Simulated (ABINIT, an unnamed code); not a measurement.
# Quasiparticle gap of K2Te (Fm-3m) in ABINIT, part 3 of 3

Wanted: ground state, empty states, screening and self-energy for K2Te (Fm-3m).

ABINIT 10.8.3; LDA and many-body steps on it, plane waves. Known limits of the many-body steps: not at the basis limit; no spin-orbit coupling; coarse k mesh.

So far. Step 4 (Empty states on the mesh, 2×2×2 mesh, 265 bands): On this mesh the gap is 1.962 eV. Step 5 (Screening, 2×2×2 mesh, 241 bands, screening to 176.9 eV): Local fields lower ε∞ by 20 %. On a Γ-centred mesh this coarse the value itself is usually too large, while a short band sum pulls it down.

The database entry behind the starting cell differs from later determinations by our own check (0.1 to 0.3 % short, probably kX units), so it need not match the best structure at ambient conditions.

## 6. Self-energy, 2×2×2 mesh, 241 bands, screening to 176.9 eV

The self-energy is evaluated for the states that the input lists, and the levels follow from it, in one-shot runs by the linearised quasiparticle equation.

This step: G0W0 on LDA, plane waves, norm-conserving pseudopotentials.

The input, run.abi:

```
acell 3*1.0 Angstrom
rprim 
  -0.000000000000 4.076000000000 4.076000000000
  4.076000000000 -0.000000000000 4.076000000000
  4.076000000000 4.076000000000 -0.000000000000
ntypat 2
znucl 19 52
natom 3
typat 1 1 2
xred 
  0.250000000000 0.250000000000 0.250000000000
  0.750000000000 0.750000000000 0.750000000000
  0.000000000000 0.000000000000 0.000000000000
pp_dirpath "pseudos"
pseudos "K.upf, Te.upf"
ecut 39
ngkpt 2 2 2
nshiftk 1
shiftk 0 0 0
kptopt 1
chksymbreak 0
istwfk *1
occopt 1
irdwfk 1
optdriver 4
nband 241
gwcalctyp 0
ecutsigx 39
symsigma 1
nkptgw 2
kptgw 
  0.5000000000 0.0000000000 0.0000000000
  0.0000000000 0.0000000000 0.0000000000
bdgw 
  20 23
  19 24
ecuteps 6.5
irdscr 1
ppmodel 1
indata_prefix "in"
outdata_prefix "out"
tmpdata_prefix "tmp"
```

Run with:

```bash
OMP_NUM_THREADS=1 mpirun -n 4 abinit run.abi > log
```

Numbers of over 12 decimals in the logs are rounded to 6 here.

Output:

```text
.Version 10.8.3 of ABINIT. v10.8.2 released Aug 2026.

 Symmetries : space group Fm -3 m (#225); Bravais cF (face-center cubic)
[... echo of the input left out ...]
== DATASET  1 ==================================================================
-   mpi_nproc: 4, omp_nthreads: 1 (-1 if OMP is not activated)

--- !DatasetInfo
iteration_state: {dtset: 1, }
dimensions: {natom: 3, nkpt: 3, mband: 241, nsppol: 1, nspinor: 1, nspden: 1, mpw: 10777, }
cutoff_energies: {ecut:  39.0, pawecutdg:  -1.0, }
electrons: {nelect:   4.20000000E+01, charge:   0.00000000E+00, occopt:   1.00000000E+00, tsmear:   1.00000000E-02, }

 SIGMA: Calculation of the GW corrections

 Based on a program developped by R.W. Godby, V. Olevano, G. Onida, and L. Reining.
 Incorporated in ABINIT by V. Olevano, G.-M. Rignanese, and M. Torrent.
.Using double precision arithmetic ; gwpc =  8

[... cell and pseudopotentials left out ...]
--------------------------------------------------------------------------------

 ==== K-mesh for the wavefunctions ====
 Number of points in the irreducible wedge :     3
[... list of points left out ...]
 Together with 48 symmetry operations and time-reversal symmetry
 yields     8 points in the full Brillouin Zone.

 ==== Q-mesh for screening function ====
 Number of points in the irreducible wedge :     3
[... list of points left out ...]
 Together with 48 symmetry operations and time-reversal symmetry
 yields     8 points in the full Brillouin Zone.

 vcoul_init : cutoff-mode = AUXILIARY_FUNCTION
 q-points for optical limit:   1
     1)      0.000010    0.000020    0.000030
 setmesh: FFT mesh size selected  =    64x   64x   64
          total number of points  =       262144

 Number of electrons calculated from density =   42.0000; Expected =   42.0000
 average of density, n =  0.045954
 r_s =    1.7319
 omega_plasma =   20.6783 [eV]

 === KS Band Gaps ===
  >>>> For spin  1
   Minimum direct gap =   2.0205 [eV], located at k-point      :   0.0000  0.0000  0.0000
   Fundamental gap    =   1.9619 [eV], Top of valence bands at :   0.5000  0.0000  0.0000
                                       Bottom of conduction at :   0.0000  0.0000  0.0000
 SIGMA fundamental parameters:
 PLASMON POLE MODEL  1
 number of plane-waves for SigmaX                10777
 number of plane-waves for SigmaC and W            725
 number of plane-waves for wavefunctions         10777
 number of bands                                   241
 number of independent spin polarizations            1
 number of spinorial components                      1
 number of k-points in IBZ                           3
 number of q-points in IBZ                           3
 number of symmetry operations                      48
 number of k-points in BZ                            8
 number of q-points in BZ                            8
 number of frequencies for dSigma/dE                 9
 frequency step for dSigma/dE [eV]                0.25
 number of omega for Sigma on real axis              0
 max omega for Sigma on real axis  [eV]           0.00
 zcut for avoiding poles [eV]                     0.10

 EPSILON^-1 parameters (SCR file):
 dimension of the eps^-1 matrix on file            725
 dimension of the eps^-1 matrix used               725
 number of plane-waves for wavefunctions         10777
 number of bands                                   241
 number of q-points in IBZ                           3
 number of frequencies                               2
 number of real frequencies                          1
 number of imag frequencies                          1

 matrix elements of self-energy operator (all in [eV])

 Perturbative Calculation

--- !SelfEnergy_ee
iteration_state: {dtset: 1, }
kpoint     : [   0.500,    0.000,    0.000, ]
spin       : 1
KS_gap     :    3.786
QP_gap     :    5.310
Delta_QP_KS:    1.524
data: !SigmaeeData |
     Band     E0 <VxcDFT>   SigX SigC(E0)      Z dSigC/dE  Sig(E)    E-E0       E
       20   1.353 -11.612 -13.582   1.129   0.792  -0.262 -12.278  -0.666   0.686
       21   1.353 -11.612 -13.582   1.129   0.792  -0.262 -12.278  -0.666   0.686
       22   5.139  -7.490  -3.309  -3.138   0.822  -0.216  -6.633   0.858   5.996
       23   5.844  -7.187  -3.302  -3.071   0.821  -0.218  -6.518   0.669   6.513

--- !SelfEnergy_ee
iteration_state: {dtset: 1, }
kpoint     : [   0.000,    0.000,    0.000, ]
spin       : 1
KS_gap     :    2.020
QP_gap     :    3.397
Delta_QP_KS:    1.377
data: !SigmaeeData |
     Band     E0 <VxcDFT>   SigX SigC(E0)      Z dSigC/dE  Sig(E)    E-E0       E
       19   1.294 -11.435 -13.380   1.122   0.793  -0.262 -12.087  -0.652   0.642
       20   1.294 -11.435 -13.380   1.122   0.793  -0.262 -12.087  -0.652   0.642
       21   1.294 -11.435 -13.380   1.122   0.793  -0.262 -12.087  -0.652   0.642
       22   3.315  -6.857  -3.076  -2.907   0.829  -0.206  -6.132   0.725   4.039
       23   6.207  -8.430  -3.601  -3.249   0.819  -0.221  -7.136   1.295   7.501
       24   6.207  -8.430  -3.601  -3.249   0.819  -0.221  -7.136   1.295   7.501

== END DATASET(S) ==============================================================
================================================================================

 -outvars: echo values of variables after computation  --------
           etotal      0.0000000000E+00
            nband         241
             nkpt           3
          spgroup         225
 [... the other variables as echoed above ...]

 Calculation completed.
```

Hardware: 4 MPI ranks of Intel Xeon Platinum 8259CL at 2.50GHz (Skylake/Cascade Lake), shared host.

Numbers from this step:

| Quantity | Value |
| --- | --- |
| G0W0 gap on the points computed | 3.353 eV |
| starting gap on the mesh | 1.962 eV |
| k of the valence top | 0.5, 0, 0 |
| k of the conduction bottom | 0, 0, 0 |
| Z at the valence top | 0.792 |
| Z at the conduction bottom | 0.829 |
| least direct G0W0 gap on the computed points | 3.397 eV |

The gap on the mesh goes from 1.96 eV to 3.35 eV, a correction of +1.39 eV.

Limits: finite bands, cutoff and mesh; no spin-orbit coupling; coarse k mesh. v1 is the top filled band, c1 the lowest empty one. The levels before and after the correction (eV, zero at the valence-band top of each column):

```
           conduction bottom  valence top
Kohn-Sham               1.96         0.00
     G0W0               3.35         0.00
```

```
                     level  energy (eV)
Kohn-Sham  (0.5 0 0) v2-v1        0.000
Kohn-Sham     (0.5 0 0) c1        3.786
Kohn-Sham     (0.5 0 0) c2        4.492
Kohn-Sham          Γ v3-v1       -0.059
Kohn-Sham             Γ c1        1.962
Kohn-Sham          Γ c2-c3        4.854
     G0W0  (0.5 0 0) v2-v1        0.000
     G0W0     (0.5 0 0) c1        5.310
     G0W0     (0.5 0 0) c2        5.827
     G0W0          Γ v3-v1       -0.044
     G0W0             Γ c1        3.353
     G0W0          Γ c2-c3        6.815
```

## 8. What came out

- LDA gap: 1.96 eV, indirect
- G0W0 gap on the mesh: 3.35 eV
- GW settings: 2×2×2 mesh, 241 bands, screening to 176.9 eV, Godby-Needs plasmon pole
- known limits: not at the basis limit; no spin-orbit coupling; coarse k mesh

G0W0 moves the gap on the mesh from 1.96 eV to 3.35 eV (+1.39 eV), with Z of 0.79 and 0.83 at the edges. Local fields lower the RPA ε∞ on this mesh from 6.00 to 4.81; a Γ-centred mesh this coarse tends to raise both, most where the direct gap is narrow, while a short band sum lowers them. Only 2 of the mesh's irreducible points were corrected, so a valley elsewhere could overtake. The dearest step here is «empty states on the mesh». Bands and cutoff are finite, so the gap is not at the basis limit. The miss can reach some tenths of an eV and take either sign; the mesh is an error of its own. In the G0W0 run levels were corrected at 2 k points alone, so a gap called «on the mesh» is the least over those, and an edge elsewhere would be missed. The 2×2×2 mesh is coarse for this cell, which bears on the long-range parts of exchange and screening. The many-body steps are scalar-relativistic: spin-orbit coupling is not in them.

[Paths, hosts, dates, memory and timing lines, banners, echoed tables and standing remarks are left out of the program output.]

[Logs are printed without paths, hosts, clocks, repeated set-up lines and the standing remarks that a program may print on its own settings, such as how far it seeks lower states.]

[Runs of the session that timed out or met a known fault of the program may be left out.]

[Hosts, paths, dates, database ids (printed as entryN), source tags and the programs' standing remarks are cut or masked in the printed files.]

[G0W0 gaps are taken among the corrected bands and points alone; a level outside them can change the order at an edge.]

[Where the unnamed code stands beside ABINIT at settings called matched, ABINIT's density can come from a denser mesh and the files from another edition; pairs whose starting gaps differed by over 0.03 eV were left out, so agreement reads better than it is.]
